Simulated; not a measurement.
# Quasiparticle gap of InAgTe2 (I-42d), part 2 of 2

Wanted: the gap of InAgTe2 (I-42d) with a many-body correction, and the time that it takes.

PBE, then G0W0 on it, plane waves, PAW. Known limits of the many-body steps: finite bands, screening cutoff and k mesh; no spin-orbit coupling in G0W0; band order with spin-orbit coupling not checked; d shells not analysed; large ε∞ on the G0W0 mesh.

So far. Step 2 (Bands along the symmetry lines): Over mesh and path the gap is 0.168 eV, direct, at k = Γ. Step 3 (The quasiparticle correction): Over 8 of 13 irreducible mesh points the G0W0 gap is 0.563 eV, direct, at k = Γ. The PBE gap of this run on the mesh is 0.167 eV. The two states that bound the G0W0 gap lie that far apart at the start, so the correction of the gap is 0.563 − 0.167 = +0.396 eV. The start of this run differs from the step before in mesh (6×6×6 and 4×4×4) and occupations.

In doubt: one-shot GW on d or f shells is unsure (step 3), so the values of those runs are not to be relied on; the program warns that the response may not be converged on this k-mesh (in some of the runs), which bears on dielectric and field responses; masses and optical values from hybrid runs of this build are listed as unsure (in some of the runs), which bears on the screening that GW takes from such a start.

## (4) Spin-orbit coupling

This run has two-component orbitals with spin-orbit coupling.

This step: DFT, PBE with spin-orbit coupling, plane waves, PAW.

The input, input.yaml:

```yaml
crystal:
  lattice:
    - [-3.2336, 3.2336, 6.31655]
    - [3.2336, -3.2336, 6.31655]
    - [3.2336, 3.2336, -6.31655]
  atoms:
    - { symbol: In, position: [0.5, 0.5, 0.0] }
    - { symbol: In, position: [0.25, 0.75, 0.5] }
    - { symbol: Ag, position: [0.0, 0.0, 0.0] }
    - { symbol: Ag, position: [0.75, 0.25, 0.5] }
    - { symbol: Te, position: [0.375, 0.3681084196, 0.4931084196] }
    - { symbol: Te, position: [0.6318915804, 0.125, 1.0068915804] }
    - { symbol: Te, position: [0.875, 0.8818915804, 0.5068915804] }
    - { symbol: Te, position: [0.1181084196, 0.625, -0.0068915804] }
kpoints:
  mp_grid: { grid: [6, 6, 6] }
  band_path:
    path:
      - [0.0, 0.0, 0.0]
      - [0.0, 0.0, 0.5]
      - [0.25, 0.25, 0.25]
      - [0.0, 0.5, 0.0]
      - [0.5, 0.5, -0.5]
      - [0.31551681, 0.68448319, -0.31551681]
      - [-0.31551681, 0.31551681, 0.31551681]
      - [-0.13103361, 0.13103361, 0.5]
    npoints: 1
hamiltonian:
  xc: pbe
scf:
  occupations: { method: fermi_dirac, width: 0.02 }
  n_extra_bands: 12
magnetization:
  noncollinear: true
  spin_orbit: true
output:
  eigenvalues: true
```

Launch:

```sh
> dft run input.yaml --threads 24 --pin off --max-ram 82944MiB --backend cuda --events-out ev --progress --plain --runs-dir out --devices 1 --max-vram 78GiB
```

Numbers of over 12 decimals in the logs are rounded to 6 here.

Log:

```text
[...]
GPUs: using 1 of 1 available (devices: 1).
[...]
non-collinear run that drives no moment, with spin-orbit: no starting moment large enough to seed its density (crystal.atoms[].spin), no starting occupations that ask for one, no magnetisation constraint and no magnetic field, so the semilocal B_xc is pinned to zero
concurrent solve slots: 15 of 24 are kept, ahead of what memory takes: no pass of the eigensolver takes more rounds on 15
[...]
Crystal: 8 atoms, lattice volume = 264.188 Å³
Basis set: ecut = 420 eV, 5149 PW (Γ)
Bands: 140, of which v1, the nominal top of the filled ones, is band 128 counted from 1 (127 counted from 0)
Symmetry: 8 space group operations + 8 with time reversal
[...]
k-points: 30 of 216 (time reversal used)
Projection manifold: j_resolved (fully-relativistic pseudo-atomic orbitals)
[...]
SCF iter   1: F=—  HF=-54318.456432 eV  |F-HF|=—  |Δ(HF+E_count)|=         —  Δρ=2.35e-2  dr2=1.40e0  dr2_m=0.00e0 (ungated)  ethr=3.10e-3  |M|=0.00e0 ∫|m|=0.00e0 μB  |m|>n=0.0e0 m-floor=0.0e0 τ_xc=0.0e0  β_m=0.30  ⟨swp⟩=8.0  Hψ=21357  notcnv=0  defer=4
[...]
spin=Noncollinear: Resta preconditioning applied to the charge; magnetization (m_x, m_y, m_z) channels mix plain (no charge-response kernel on spin).
SCF iter   2: F=—  HF=-54318.289833 eV  |F-HF|=—  |Δ(HF+E_count)|=   1.67e-1  Δρ=1.56e-2  dr2=5.64e-1  dr2_m=0.00e0 (ungated)  ethr=1.09e-3  |M|=0.00e0 ∫|m|=0.00e0 μB  |m|>n=0.0e0 m-floor=0.0e0 τ_xc=0.0e0  β_m=0.55  ⟨swp⟩=2.0  Hψ=5306  notcnv=0  defer=201
[...]
SCF iter   5: F=—  HF=-54318.223527 eV  |F-HF|=—  |Δ(HF+E_count)|=   4.98e-3  Δρ=3.70e-4  dr2=7.10e-4  dr2_m=0.00e0 (ungated)  ethr=3.66e-6  |M|=0.00e0 ∫|m|=0.00e0 μB  |m|>n=0.0e0 m-floor=0.0e0 τ_xc=0.0e0  β_m=0.87  ⟨swp⟩=2.0  Hψ=5705  notcnv=0  defer=226
[...]
SCF 1 converged in 9 iterations: F = -54318.221972 eV  dr2 = 1.60e-8
[...]
SCF converged after 9 iterations
[...]
```

Wall time 3.3 s (1 × NVIDIA GB200 (shared by 2 runs) with 24 threads of Arm Neoverse V2, shared host); peak memory 1.5 GiB.

Numbers from this step:

| Property | Result |
| --- | --- |
| gap | 0.01831 eV |
| valence top at | Γ |
| conduction bottom at | Γ |
| least direct gap | 0.01831 eV |

Over mesh and listed points the gap is 0.018 eV, direct, at k = Γ. A gap this narrow can be one between bands that have crossed; their order was not checked. It is no wider than five times the smearing of 0.02 eV. PBE+SOC against PBE: 0.018 − 0.168 = −0.150 eV, with the same mesh, set of files (read in its fully relativistic form for the spin-orbit run) and cutoff, and both edges at the same k points. The spin-orbit run sees mesh and listed points alone, so its gap is an upper bound: the coupling can move an edge off these points, the more so as this crystal has no centre of inversion, and the change over the zone, its sign included where it is small, is not known. The order of the bands was not checked, so with a gap cut this far they may have crossed.

## (5) Side by side

Each gap is the least one over the points named; times are wall times on shared hosts, not benchmarks. A G0W0 time includes the run's own self-consistent start. Runs with listed points see these and the mesh alone, so an edge that moves elsewhere is missed. Rows marked * are further runs, not shown as steps, whose inputs differ from the G0W0 step on the same start in the columns given; solver thresholds can differ too. Rows marked ? have an edge level that the program doubts.

| level | mesh | files, cutoff | bands summed, screening | points | gap (eV) | valence top | conduction bottom | least direct gap (eV) | time |
| --- | --- | --- | --- | --- | --- | --- | --- | --- | --- |
| PBE | 6×6×6 | soft_2 PAW, 420 eV | - | mesh and path | 0.168 | Γ | Γ | 0.168 | 1.8 s |
| PBE+SOC | 6×6×6 | soft_2 PAW, 420 eV | - | mesh and listed points | 0.018 | Γ | Γ | 0.018 | 3.3 s |
| G0W0@PBE*? | 4×4×4 | soft_2 PAW, 420 eV | 227, 42 eV | 8 of 13 irreducible mesh points | 0.609 | Γ | Γ | 0.609 | 8.9 s |
| G0W0@PBE* | 4×4×4 | soft_2 PAW, 420 eV | 525, 84 eV | 8 of 13 irreducible mesh points | 0.596 | Γ | Γ | 0.596 | 23 s |
| G0W0@PBE | 4×4×4 | soft_2 PAW, 420 eV | 1057, 140 eV | 8 of 13 irreducible mesh points | 0.563 | Γ | Γ | 0.563 | 86 s |
| G0W0@PBE* | 2×2×2 | soft_2 PAW, 420 eV | 525, 84 eV | all 4 irreducible mesh points | 0.551 | Γ | Γ | 0.551 | 3.6 s |
| G0W0@PBE* | 4×4×4 | soft_2 PAW, 420 eV | 525, 84 eV, plasmon pole | 8 of 13 irreducible mesh points | 0.664 | Γ | Γ | 0.664 | 18 s |

## (6) Results

```
PBE gap over mesh and path                        : 0.168 eV, direct, at k = Γ
G0W0@PBE gap over 8 of 13 irreducible mesh points : 0.563 eV, direct, at k = Γ
PBE+SOC gap over mesh and listed points           : 0.018 eV
GW settings                                       : 4×4×4 mesh, 993 empty bands, screening to 140 eV
known limits                                      : finite bands, screening cutoff and k mesh; no spin-orbit coupling in G0W0; band order with spin-orbit coupling not checked; d shells not analysed; large ε∞ on the G0W0 mesh
```

What this shows: Over 8 of 13 irreducible mesh points the G0W0 gap is 0.563 eV, direct, at k = Γ. The PBE gap of this run on the mesh is 0.167 eV. The two states that bound the G0W0 gap lie that far apart at the start, so the correction of the gap is 0.563 − 0.167 = +0.396 eV. The valence state moves by 7.379 − 7.812 = −0.433 eV and the conduction state by 7.942 − 7.979 = −0.037 eV, on the run's own scale; how far single levels stand from their limit in bands is not shown. Both edges that PBE shows over mesh and path lie at k points where levels were corrected. Levels at other points were not corrected, so a lower G0W0 gap elsewhere in the zone is not ruled out. From 227 bands and 42 eV to 1057 bands and 140 eV the gap moves by 0.563 − 0.609 = −0.046 eV (rung by rung 0.609, 0.596, 0.563 eV); bands and screening cutoff rise together, so their parts are not told apart. An edge row is in doubt in the run with 227 bands, so no limit is drawn and it is not known. With the 2×2×2 mesh in place of the 4×4×4 mesh and all else as in the G0W0@PBE row with 525 bands, the gap differs by 0.551 − 0.596 = −0.045 eV, and that of the start by 0.155 − 0.167 = −0.012 eV. With the plasmon pole model in place of the contour deformation model and all else as in the G0W0@PBE row with 525 bands, the gap differs by 0.664 − 0.596 = +0.068 eV. G0W0 on other starts in this series, not shown as steps and not all at these settings: 1.096 eV on HSE06 (4×4×4, soft_2 PAW, 525 bands, 84 eV) and 1.281 eV on PBE0 (4×4×4, soft_2 PAW, 525 bands, 84 eV). PBE+SOC against PBE: 0.018 − 0.168 = −0.150 eV, with the same mesh, set of files (read in its fully relativistic form for the spin-orbit run) and cutoff, and both edges at the same k points. The spin-orbit run sees mesh and listed points alone, so its gap is an upper bound: the coupling can move an edge off these points, the more so as this crystal has no centre of inversion, and the change over the zone, its sign included where it is small, is not known. The order of the bands was not checked, so with a gap cut this far they may have crossed. What spin-orbit coupling does to the G0W0 levels was not computed, so no sum with the G0W0 gap is formed. The G0W0 runs are scalar-relativistic. With heavy atoms and a narrow start gap, spin-orbit coupling can change the order of the bands at the edges; the order was not checked, and the scalar-relativistic G0W0 gap may be a model value. One-shot GW is known to converge slowly in bands for compounds with shallow d shells. The cell holds Ag and In; the filling of the d shell and its place against the gap were not analysed here. The largest eigenvalue of the RPA ε∞ is large: 298 in G0W0@PBE (4×4×4, 1057 bands), 299 in G0W0@PBE (4×4×4, 227 bands), 298 in G0W0@PBE (4×4×4, 525 bands), 2525 in G0W0@PBE (2×2×2, 525 bands) and 298 in G0W0@PBE (4×4×4, 525 bands). A perturbation-theory run of this series on PBE, not shown as a step (6×6×6 (response on 1200 points) mesh, soft_2 PAW), gives 11.9 and 12.2 (stated error 12.0), so a mesh with so large a value overstates the long-range screening, which bears on the G0W0 gap by an amount not known here. G0W0@PBE runs of this series with other atomic data on the same mesh, not shown as steps, give 0.598 eV (hard PAW, 710 eV, 533 bands, screening to 84 eV; the table's row with the same empty bands and screening cutoff has 0.596 eV); where bands and cutoffs differ too, the part of the files is not isolated.

[Paths, hosts, dates, memory and timing lines, banners, echoed tables and standing remarks are left out of the program output.]

[Logs are printed without paths, hosts, clocks, repeated set-up lines and the standing remarks that a program may print on its own settings, such as how far it seeks lower states.]

[Runs of the session that timed out or met a known fault of the program may be left out.]

[Cells called generated may have been cut or substituted from an entry of the Crystallography Open Database or the Materials Project.]

[Hosts, paths, dates, database ids (printed as entryN), source tags and the programs' standing remarks are cut or masked in the printed files.]

[Where an RPA ε∞ is given, it is that of the G0W0 mesh and is not shown converged in it. Names of k-points follow the symmetry that the program found, which can be lower than the space group named. Band edges on a path are those of the sampled points; other points can move an edge, and change direct to indirect where valleys lie close.]

[Hybrid gaps are those of their k-mesh and are not shown converged in it.]
